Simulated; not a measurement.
**Bands, cutoff and cost in G0W0 for YF3 (Pnma)**

Aim: see how the G0W0 gap of YF3 (Pnma) on PBE moves with empty bands and screening cutoff, and what each rung costs.

Program: an electronic-structure code. Level of theory: G0W0 on PBE, plane waves, PAW. Results are calculated unless marked as measured.

### 1. Starting point

Symmetry: Pnma, No. 62, orthorhombic system. The conventional cell has a = 6.354 Å, b = 6.854 Å, c = 4.395 Å, α = 90.00°, β = 90.00°, γ = 90.00°. Y has 9 F at 2.28 to 2.54 Å nearest. Nearest to F lie 3 Y at 2.28 to 2.54 Å. Nearest to F lie 3 Y at 2.28 to 2.31 Å. Farther neighbours and most contacts between anions are not listed.

As a file:

```xyz
16
Lattice="6.3537 0.0000 0.0000 0.0000 6.8545 0.0000 0.0000 0.0000 4.3953" Properties=species:S:1:pos:R:3 pbc="T T T"
Y     2.3337    1.7136    0.2598
Y     0.8431    5.1409    2.4574
Y     5.5106    1.7136    1.9379
Y     4.0200    5.1409    4.1355
F     3.3211    1.7136    2.5976
F     6.2095    5.1409    0.4000
F     0.1442    1.7136    3.9953
F     3.0326    5.1409    1.7977
F     1.0496    0.4407    1.6504
F     2.1272    6.4138    3.8481
F     4.2265    2.9865    0.5472
F     5.3041    3.8680    2.7449
F     5.3041    6.4138    2.7449
F     4.2265    0.4407    0.5472
F     2.1272    3.8680    3.8481
F     1.0496    2.9865    1.6504
```

The cell and positions come from the Crystallography Open Database and are kept as given unless a step says otherwise. The default PAW set here is soft_2. Its files were made with PBE.

### 2. 282 empty bands, screening to 75 eV

G0W0 replaces the xc potential by the self-energy, built once from these orbitals. Only a window of levels is corrected, while the sums run over the empty bands that the input names.

Contents of input.yaml:

```yaml
crystal:
  lattice:
    - [6.3537, 0.0, 0.0]
    - [0.0, 6.8545, 0.0]
    - [0.0, 0.0, 4.3953]
  atoms:
    - { symbol: "Y", position: [0.3673, 0.25, 0.0591] }
    - { symbol: "Y", position: [0.1327, 0.75, 0.5591] }
    - { symbol: "Y", position: [0.8673, 0.25, 0.4409] }
    - { symbol: "Y", position: [0.6327, 0.75, 0.9409] }
    - { symbol: F, position: [0.5227, 0.25, 0.591] }
    - { symbol: F, position: [0.9773, 0.75, 0.091] }
    - { symbol: F, position: [0.0227, 0.25, 0.909] }
    - { symbol: F, position: [0.4773, 0.75, 0.409] }
    - { symbol: F, position: [0.1652, 0.0643, 0.3755] }
    - { symbol: F, position: [0.3348, 0.9357, 0.8755] }
    - { symbol: F, position: [0.6652, 0.4357, 0.1245] }
    - { symbol: F, position: [0.8348, 0.5643, 0.6245] }
    - { symbol: F, position: [0.8348, 0.9357, 0.6245] }
    - { symbol: F, position: [0.6652, 0.0643, 0.1245] }
    - { symbol: F, position: [0.3348, 0.5643, 0.8755] }
    - { symbol: F, position: [0.1652, 0.4357, 0.3755] }
kpoints:
  mp_grid: { grid: [2, 2, 4] }
hamiltonian:
  xc: pbe
scf:
  occupations: { method: fixed }
gw:
  n_empty_bands: 282
  ecut_chi: 75.0
  qp_bands: [v4, c4]
  qp_kpoints: band_edges
  screening: { model: contour_deformation }
```

Started as:

```
> dft run input.yaml --threads 3 --pin off --max-ram 64512MiB --backend cuda --events-out ev --progress --plain --runs-dir out --devices 1 --max-vram 24GiB  # rebuilt from the run's record
```

Numbers of over 12 decimals in the logs are rounded to 6 here.

Log:

```text
GPUs: using 1 of 1 available (devices: 1).
Engine: dft, x86_64-unknown-linux-gnu
Pseudopotentials: kind: paw
Pseudopotential: Y, paw, valence charge 11, recommended cutoff 420 eV (normal), Y.paw
Pseudopotential: F, paw, valence charge 7, recommended cutoff 420 eV (normal), F.paw
Functional definition: PBE
  parameter kappa = 0.804
  parameter beta = 0.066725
  exchange = pbe_x(kappa = kappa, mu = beta*pi^2/3)
  correlation = pbe_c(beta = beta)
device memory: the entry about to start is reckoned to put 3.8 GiB on a device that reports 62.0 GiB free (of which the cap on the GPU budget leaves the run 24.0 GiB)
GPU FFT provider: cuFFT
GPU libraries: cuBLAS 13.8.2, cuFFT 12.4.0, cuSOLVER 12.3.4
Crystal: 16 atoms, lattice volume = 191.422 Å³
Basis set: ecut = 420 eV, 3753 PW (Γ)
Bands: 80, of which v1, the nominal top of the filled ones, is band 64 counted from 1 (63 counted from 0)
Symmetry: 8 space group operations
Space group: Pnma (ITA 62), of the structure as read, at distance tolerance 5.8e-5 Å
k-points: 12 of 16
Non-local potential: Y, projectors of the file, l = 0: 3, l = 1: 2, l = 2: 2, l = 3: 1
Non-local potential: F, projectors of the file, l = 0: 2, l = 1: 2, l = 2: 1
PAW form: soft (Blöchl's): semilocal exchange-correlation on the pseudo side does not see the compensation charge
PAW one-centre angular grid: Y, 590 points (default); XC on 64 Gauss nodes
PAW one-centre angular grid: F, 110 points (default); XC on 64 Gauss nodes
Initial density: superposition of atomic densities (neutral atoms: chi_scale 0, normalization atom), corrected by the library's trained network
Initial wavefunctions: pseudopotential atomic-orbital guess
GPU buffer pool allocated for 64800 grid points (all kernels)
GPU transforms: local potential and band sums: pruned to the plane-wave sphere, on 45×45×30
Functional: x = pbe(κ = 0.804, μ = 0.219515), c = pbe(β = 0.066725)
SCF iter   1: F=—  HF=-25127.443536 eV  |F-HF|=—  |Δ(HF+E_count)|=         —  Δρ=1.39e-3  dr2=9.56e-4  ethr=1.77e-3  ⟨swp⟩=4.8  Hψ=3106  notcnv=0  defer=157
preconditioner: auto → Resta (q_TF=auto, 2.551 Å⁻¹)  ε∞=3.8  [insulator: Δε(μ)=7.888 eV  Ē_g=17.708 eV  n_scr=54 (ndim 8)  ℏωp=29.4 eV  f_vac=0.033  ε∞_Penn≈3.8]
SCF iter   2: F=—  HF=-25127.447917 eV  |F-HF|=—  |Δ(HF+E_count)|=   4.38e-3  Δρ=7.72e-4  dr2=3.22e-4  ethr=7.47e-7  ⟨swp⟩=2.4  Hψ=1986  notcnv=0  defer=162
SCF iter   3: F=—  HF=-25127.449346 eV  |F-HF|=—  |Δ(HF+E_count)|=   1.43e-3  Δρ=1.44e-4  dr2=2.54e-5  ethr=2.52e-7  ⟨swp⟩=2.0  Hψ=1644  notcnv=0  defer=162
SCF iter   4: F=—  HF=-25127.449349 eV  |F-HF|=—  |Δ(HF+E_count)|=   3.48e-6  Δρ=5.24e-5  dr2=3.74e-6  ethr=1.99e-8  ⟨swp⟩=2.0  Hψ=1486  notcnv=0  defer=114
SCF iter   5: F=—  HF=-25127.449351 eV  |F-HF|=—  |Δ(HF+E_count)|=   1.94e-6  Δρ=1.53e-5  dr2=4.52e-7  ethr=2.93e-9  ⟨swp⟩=2.0  Hψ=1328  notcnv=0  defer=114
SCF iter   6: F=-25127.449351 eV  HF=-25127.449351 eV  |F-HF|=1.33e-8  |Δ(HF+E_count)|=   2.84e-7  Δρ=4.42e-6  dr2=3.67e-8  ethr=7.81e-11  ⟨swp⟩=9.6  Hψ=3178  notcnv=0
SCF 1 converged in 6 iterations: F = -25127.449351 eV  dr2 = 3.67e-8
  greatest PAW one-centre occupation: 0.994 electrons in one spin orbital (limit 2), on the Y atom at site 3 (counted from 0), in its partial waves of l = 0
device memory: the entry about to start is reckoned to put 4.8 GiB (of the 4.9 GiB reckoned in all, the device holds 0.1 GiB already) on a device that reports 60.6 GiB free (of which the cap on the GPU budget leaves the run 23.9 GiB)
NSCF: frozen V_eff on 12 k-points
the band table was solved once the SCF had ended and its energy, with any forces and stress, was formed, with the checks that follow a solve (3427 applications of the Hamiltonian). They found nothing against the state; the energy, forces and stress were not computed again (output.eigenvalues in the input reference)
device memory: the entry about to start is reckoned to put 4.7 GiB on a device that reports 60.7 GiB free (of which the cap on the GPU budget leaves the run 24.0 GiB)
NSCF: frozen V_eff on 12 k-points
G₀W₀ screening: q 1/12
[... further progress lines ...]
SCF converged after 6 iterations
Free energy (F): -25127.449351 eV
Harris-Foulkes:  -25127.449351 eV  (|F-HF|=1.33e-8)
Internal energy: -25127.449351 eV  (E = F + TS)
E sigma→0 (E₀):  -25127.449351 eV
Fermi energy:    5.538517 eV
--- Per-component energies (eV) ---
  E_band       = -644.842654
  E_kinetic    = 3709.367052
  E_local      = -8228.667015  (includes V_loc(G=0)·N_el)
  E_nonlocal   = 1078.086077
  E_hartree    = 2919.810597
  E_xc         = -1660.513792
  E_vxc        = -2036.183911  (∫ρ·V_xc dr)
  E_paw        = -13709.027469  (= ΣΔE_a)
  E_vpaw       = -1007.089289  (= ΣTr[D̂ρ^β])
  E_aug_tail   = 0.025105  (compensation charges beyond the density's cutoff)
  E_ewald      = -9236.529907
  E_smearing   = -0.000000  (= −TS)
  E_closure    = 0.000000  (closes the sum)
  Σ components = -25127.449351   (vs F -25127.449351, Δ=0.00e0)
--- Band table (eV; the first three rows and the last of 12) ---
  k-point 0: bands = [... 60 lower, 5.3843, 5.4352, 5.4455, 5.4815, 13.4820, 13.7727, 13.8203, 13.9275, ... 12 higher]
  k-point 1: bands = [... 60 lower, 5.1796, 5.2794, 5.4843, 5.4945, 13.5713, 13.7614, 13.8202, 13.9170, ... 12 higher]
  k-point 2: bands = [... 60 lower, 5.1188, 5.1188, 5.5385, 5.5385, 13.4309, 13.4309, 13.8681, 13.8681, ... 12 higher]
  k-point 11: bands = [... 60 lower, 5.3248, 5.3248, 5.3248, 5.3248, 13.7585, 13.7585, 13.7585, 13.7585, ... 12 higher]
--- G₀W₀: contour deformation, 5 samples at zero and on the imaginary axis and 0 off it, 16 q-points, 282 empty bands' worth ---
  eigenvalues of the whole cell's RPA ε∞ on this k-mesh (on a slab, of 1 + 4πα/V) = 2.5506, 2.6098, 2.6858; static W/v taken at q = 0 is 0.380584
  bands read: the sum over 346 bands ends inside a degenerate multiplet in 3 slots, whose members it reads at an even weight; the widest, k=9: bands 345 to 348 (counted from 1) at 2/4 each
  gw.qp_kpoints: band_edges: 12 of 12 stored k-points solved, in 1 pass; an edge of the gap read off the rows below is read off those points alone
    ik  band        ε_KS         Σx   Σc(E_QP)       V_xc       Z   E_QP_lin       E_QP  E_QP is
     0    61      5.3843   -32.1103     6.1286   -24.1154  0.7898     3.4797     3.5179  root
     0    62      5.4352   -32.3057     6.0038   -24.5206  0.7930     3.6209     3.6541  root
     0    63      5.4455   -32.3550     6.1462   -24.3618  0.7915     3.5621     3.5985  root
     0    64      5.4815   -32.3282     5.9489   -24.6325  0.7947     3.7039     3.7348  root
     0    65     13.4820    -8.1495    -4.0884   -13.7670  0.8622    15.0262    15.0111  root
     0    66     13.7727    -9.5689    -4.3393   -15.9314  0.8514    15.8266    15.7958  root
     0    67     13.8203   -10.5533    -4.2269   -16.8465  0.8516    15.9171    15.8865  root
     0    68     13.9275   -10.8478    -4.1822   -17.1152  0.8468    16.0458    16.0127  root
     1    61      5.1796   -31.9140     6.1318   -23.8918  0.7902     3.2498     3.2892  root
     1    62      5.2794   -32.0850     6.0204   -24.2423  0.7920     3.4216     3.4570  root
     1    63      5.4843   -32.2767     6.1251   -24.3100  0.7905     3.6060     3.6427  root
     1    64      5.4945   -32.3571     6.1309   -24.3888  0.7914     3.6211     3.6571  root
     1    65     13.5713    -9.4769    -4.2660   -15.6900  0.8518    15.5463    15.5183  root
     1    66     13.7614    -9.1733    -4.4272   -15.5923  0.8506    15.7838    15.7531  root
     1    67     13.8202    -9.7518    -4.3092   -16.0891  0.8508    15.8793    15.8483  root
     1    68     13.9170    -9.8456    -4.2985   -16.1552  0.8498    15.9589    15.9281  root
     2    61      5.1188   -31.9873     5.9565   -24.2233  0.7935     3.2772     3.3113  root
     2    62      5.1188   -31.9873     5.9565   -24.2233  0.7935     3.2772     3.3113  root
     2    63      5.5385   -32.3561     6.1545   -24.3531  0.7905     3.6531     3.6901  root
     2    64      5.5385   -32.3561     6.1545   -24.3531  0.7905     3.6531     3.6901  root
     2    65     13.4309    -9.2753    -4.3446   -15.6020  0.8528    15.4419    15.4130  root
     2    66     13.4309    -9.2753    -4.3446   -15.6020  0.8528    15.4419    15.4130  root
     2    67     13.8681   -10.1197    -4.3183   -16.5060  0.8494    15.9684    15.9360  root
     2    68     13.8681   -10.1197    -4.3183   -16.5060  0.8494    15.9684    15.9360  root
[...]
11    61      5.3248   -32.0566     6.1333   -24.0509  0.7899     3.4139     3.4525  root
    11    62      5.3248   -32.0566     6.1333   -24.0509  0.7899     3.4139     3.4525  root
    11    63      5.3248   -32.0566     6.1333   -24.0509  0.7899     3.4139     3.4525  root
    11    64      5.3248   -32.0566     6.1333   -24.0509  0.7899     3.4139     3.4525  root
    11    65     13.7585   -10.0171    -4.3190   -16.3905  0.8490    15.8450    15.8128  root
    11    66     13.7585   -10.0171    -4.3190   -16.3905  0.8490    15.8450    15.8128  root
    11    67     13.7585   -10.0171    -4.3190   -16.3905  0.8490    15.8450    15.8128  root
    11    68     13.7585   -10.0171    -4.3190   -16.3905  0.8490    15.8450    15.8128  root
```

It took 11 s on 1 × NVIDIA H100 80GB HBM3 (shared by 3 runs) with 3 threads of AMD EPYC 7R13 (Zen 3), shared host; peak memory 1.5 GiB; 18 s of CPU time.

Reading the cycles: dr2 is the Hartree energy of the density residual (eV), the measure of convergence; HF is the Harris–Foulkes estimate of the energy, which meets the free energy F at convergence.

Numbers from this step:

```yaml
bands_summed: 346
rpa_eps_infinity_on_this_mesh_eigenvalues: 2.551, 2.610, 2.686
plane_waves_in_the_screening_matrix: 291
q_points_in_the_mesh: 16
g0w0_gap_on_the_mesh: 11.28 eV
k_of_the_valence_top: 0, 0, 0
k_of_the_conduction_bottom: 0, 0, 0
starting_gap_on_the_mesh: 7.892 eV
z_at_the_valence_top: 0.7947
z_at_the_conduction_bottom: 0.8622
least_direct_g0w0_gap_on_the_computed_points: 11.28 eV
```

The gap on the mesh goes from 7.89 eV to 11.28 eV, a correction of +3.38 eV, though a band edge has moved to another state.

### 3. 798 empty bands, screening to 150 eV

Bands and screening cutoff are moved together, since each hides the error of the other.

Changes to input.yaml since step 2:

```diff
@@ -29,4 +29,4 @@
 gw:
-  n_empty_bands: 282
-  ecut_chi: 75.0
+  n_empty_bands: 798
+  ecut_chi: 150.0
   qp_bands: [v4, c4]
```

Log:

```text
GPUs: using 1 of 1 available (devices: 1).
[...]
GPU FFT provider: cuFFT
GPU libraries: cuBLAS 13.8.2, cuFFT 12.4.0, cuSOLVER 12.3.4
Crystal: 16 atoms, lattice volume = 191.422 Å³
Basis set: ecut = 420 eV, 3753 PW (Γ)
Bands: 80, of which v1, the nominal top of the filled ones, is band 64 counted from 1 (63 counted from 0)
Symmetry: 8 space group operations
[...]
k-points: 12 of 16
[...]
GPU buffer pool allocated for 64800 grid points (all kernels)
[...]
SCF iter   1: F=—  HF=-25127.443536 eV  |F-HF|=—  |Δ(HF+E_count)|=         —  Δρ=1.39e-3  dr2=9.56e-4  ethr=1.77e-3  ⟨swp⟩=4.8  Hψ=3106  notcnv=0  defer=157
[...]
SCF iter   6: F=-25127.449351 eV  HF=-25127.449351 eV  |F-HF|=1.33e-8  |Δ(HF+E_count)|=   2.84e-7  Δρ=4.42e-6  dr2=3.67e-8  ethr=7.81e-11  ⟨swp⟩=9.6  Hψ=3178  notcnv=0
SCF 1 converged in 6 iterations: F = -25127.449351 eV  dr2 = 3.67e-8
[...]
NSCF: frozen V_eff on 12 k-points
[...]
G₀W₀ screening: q 1/12
[... further progress lines ...]
SCF converged after 6 iterations
Free energy (F): -25127.449351 eV
[...]
Internal energy: -25127.449351 eV  (E = F + TS)
E sigma→0 (E₀):  -25127.449351 eV
Fermi energy:    5.538517 eV
[...]
--- Band table (eV; the first three rows and the last of 12) ---
  k-point 0: bands = [... 60 lower, 5.3843, 5.4352, 5.4455, 5.4815, 13.4820, 13.7727, 13.8203, 13.9275, ... 12 higher]
  k-point 1: bands = [... 60 lower, 5.1796, 5.2794, 5.4843, 5.4945, 13.5713, 13.7614, 13.8202, 13.9170, ... 12 higher]
  k-point 2: bands = [... 60 lower, 5.1188, 5.1188, 5.5385, 5.5385, 13.4309, 13.4309, 13.8681, 13.8681, ... 12 higher]
  k-point 11: bands = [... 60 lower, 5.3248, 5.3248, 5.3248, 5.3248, 13.7585, 13.7585, 13.7585, 13.7585, ... 12 higher]
[...]
0    61      5.3843   -32.1103     6.0219   -24.1154  0.7839     3.3688     3.4112  root
     0    62      5.4352   -32.3057     5.8782   -24.5206  0.7867     3.4908     3.5284  root
     0    63      5.4455   -32.3550     6.0404   -24.3618  0.7853     3.4522     3.4927  root
     0    64      5.4815   -32.3282     5.8208   -24.6325  0.7882     3.5713     3.6066  root
     0    65     13.4820    -8.1495    -4.2540   -13.7670  0.8604    14.8572    14.8455  root
     0    66     13.7727    -9.5689    -4.6074   -15.9314  0.8492    15.5501    15.5277  root
     0    67     13.8203   -10.5533    -4.4991   -16.8465  0.8487    15.6367    15.6143  root
     0    68     13.9275   -10.8478    -4.4497   -17.1152  0.8438    15.7695    15.7452  root
[...]
11    65     13.7585   -10.0171    -4.5853   -16.3905  0.8467    15.5701    15.5465  root
    11    66     13.7585   -10.0171    -4.5853   -16.3905  0.8467    15.5701    15.5465  root
    11    67     13.7585   -10.0171    -4.5853   -16.3905  0.8467    15.5701    15.5465  root
    11    68     13.7585   -10.0171    -4.5853   -16.3905  0.8467    15.5701    15.5465  root
```

Elapsed: 23 s, on 1 × NVIDIA H100 80GB HBM3 (shared by 3 runs) with 3 threads; peak memory 2.5 GiB; 45 s of CPU time.

Numbers from this step:

| Item | Value |
| --- | --- |
| bands summed | 862 |
| RPA ε∞ on this mesh (eigenvalues) | 2.538, 2.594, 2.672 |
| plane waves in the screening matrix | 793 |
| q-points in the mesh | 16 |
| G0W0 gap on the mesh | 11.24 eV |
| k of the valence top | 0, 0, 0 |
| k of the conduction bottom | 0, 0, 0 |
| starting gap on the mesh | 7.892 eV |
| Z at the valence top | 0.7882 |
| Z at the conduction bottom | 0.8604 |
| least direct G0W0 gap on the computed points | 11.24 eV |

Against the run with 2×2×4 mesh, 282 empty bands, screening to 75 eV, the gap moves by −0.04 eV.

### 4. Changing the frequency model: 2×2×4 mesh, 798 empty bands, screening to 150 eV, plasmon pole

A plasmon pole stands in for the full frequency dependence of the screening; this run shows what that costs in accuracy.

Changes to input.yaml since step 3:

```diff
@@ -33,2 +33,2 @@
   qp_kpoints: band_edges
-  screening: { model: contour_deformation }
+  screening: { model: godby_needs }
```

Log:

```text
GPUs: using 1 of 1 available (devices: 1).
[...]
GPU FFT provider: cuFFT
GPU libraries: cuBLAS 13.8.2, cuFFT 12.4.0, cuSOLVER 12.3.4
Crystal: 16 atoms, lattice volume = 191.422 Å³
Basis set: ecut = 420 eV, 3753 PW (Γ)
Bands: 80, of which v1, the nominal top of the filled ones, is band 64 counted from 1 (63 counted from 0)
Symmetry: 8 space group operations
[...]
k-points: 12 of 16
[...]
0    68     13.9275   -10.8478    -4.3662   -17.1152  0.8610    15.8369    15.8287  root
[...]
11    65     13.7585   -10.0171    -4.5111   -16.3905  0.8645    15.6356    15.6207  root
    11    66     13.7585   -10.0171    -4.5111   -16.3905  0.8645    15.6356    15.6207  root
    11    67     13.7585   -10.0171    -4.5111   -16.3905  0.8645    15.6356    15.6207  root
    11    68     13.7585   -10.0171    -4.5111   -16.3905  0.8645    15.6356    15.6207  root
[key lines of the parts left out:]
SCF converged after 6 iterations
Free energy (F): -25127.449351 eV
Fermi energy:    5.538517 eV
```

Elapsed: 54 s, on 1 × NVIDIA H100 80GB HBM3 (shared by 3 runs) with 3 threads; peak memory 3.5 GiB; 2 min of CPU time.

This step gave:

```yaml
bands_summed: 862
plasmon_pole_fit_frequency: 30.36 eV
rpa_eps_infinity_on_this_mesh_eigenvalues: 2.538, 2.594, 2.672
plane_waves_in_the_screening_matrix: 793
g0w0_gap_on_the_mesh: 11.25 eV
k_of_the_valence_top: 0, 0, 0
k_of_the_conduction_bottom: 0, 0, 0
starting_gap_on_the_mesh: 7.892 eV
least_direct_g0w0_gap_on_the_computed_points: 11.25 eV
```

Against the run with 2×2×4 mesh, 798 empty bands, screening to 150 eV, the gap moves by +0.014 eV.

### 5. Side by side

Times are wall times on 1 × NVIDIA H100 80GB HBM3 (shared by 3 runs) with 3 threads of AMD EPYC 7R13 (Zen 3), shared host, good to a factor of about two.

```
 mesh        files            frequency  bands summed  cutoff (eV)  start (eV)  G0W0 (eV)  time  host memory (GiB)
2×2×4  default PAW  contour deformation           346           75       7.892     11.276  11 s                1.5
2×2×4  default PAW  contour deformation           862          150       7.892     11.239  23 s                2.5
2×2×4  default PAW         plasmon pole           862          150       7.892     11.253  54 s                3.5
```

How the two edges are built up, in eV (the quasiparticle level is the starting level plus Σx plus Σc less Vxc):

```
      run               edge  start      Σx     Σc     Vxc     Z     QP
346 bands        valence top   5.48  -32.33   5.95  -24.63  0.79   3.73
346 bands  conduction bottom  13.48   -8.15  -4.09  -13.77  0.86  15.01
862 bands        valence top   5.48  -32.33   5.82  -24.63  0.79   3.61
862 bands  conduction bottom  13.48   -8.15  -4.25  -13.77  0.86  14.85
```

 Where G0W0 reorders the edges (346 bands and 862 bands), the two states listed lie further apart at the start than the starting gap.

### 6. Summary of results

```yaml
346_bands_75_ev: 11.276 eV
862_bands_150_ev: 11.239 eV
estimated_limit_in_bands_and_cutoff: 11.21 eV
mesh_and_start: 2×2×4, PBE
```

**Reading.** A line in one over the bands through the two rungs gives 11.21 eV, −0.03 eV from the top rung; with two points alone it is an unchecked estimate. The rungs stand 0.06 eV (346 bands) and 0.03 eV (862 bands) from it. From 346 to 862 bands the gap moves by −0.04 eV while the time grows 2.1-fold. Σc changes by −0.13 eV at the valence top and −0.17 eV at the conduction bottom, so the levels themselves move more than the gap between them. The plasmon-pole model gives +0.01 eV against contour deformation, 0 % of the correction, and saved no time in this program. The 2×2×4 mesh is coarse for this cell (its supercell is 13 Å along the shortest edge). The RPA ε∞ on it, from the PBE start, is 2.54, 2.59 and 2.67; such meshes misread the long-range screening, most where the gap is narrow. The many-body steps are scalar-relativistic: spin-orbit coupling is not in them.

[Paths, hosts, dates, memory and timing lines, banners, echoed tables and standing remarks are left out of the program output.]

[Logs are printed without paths, hosts, clocks, repeated set-up lines and the standing remarks that a program may print on its own settings, such as how far it seeks lower states.]

[Runs of the session that timed out or met a known fault of the program may be left out.]

[Cells called generated may have been cut or substituted from an entry of the Crystallography Open Database or the Materials Project.]

[Hosts, paths, dates, database ids (printed as entryN), source tags and the programs' standing remarks are cut or masked in the printed files.]
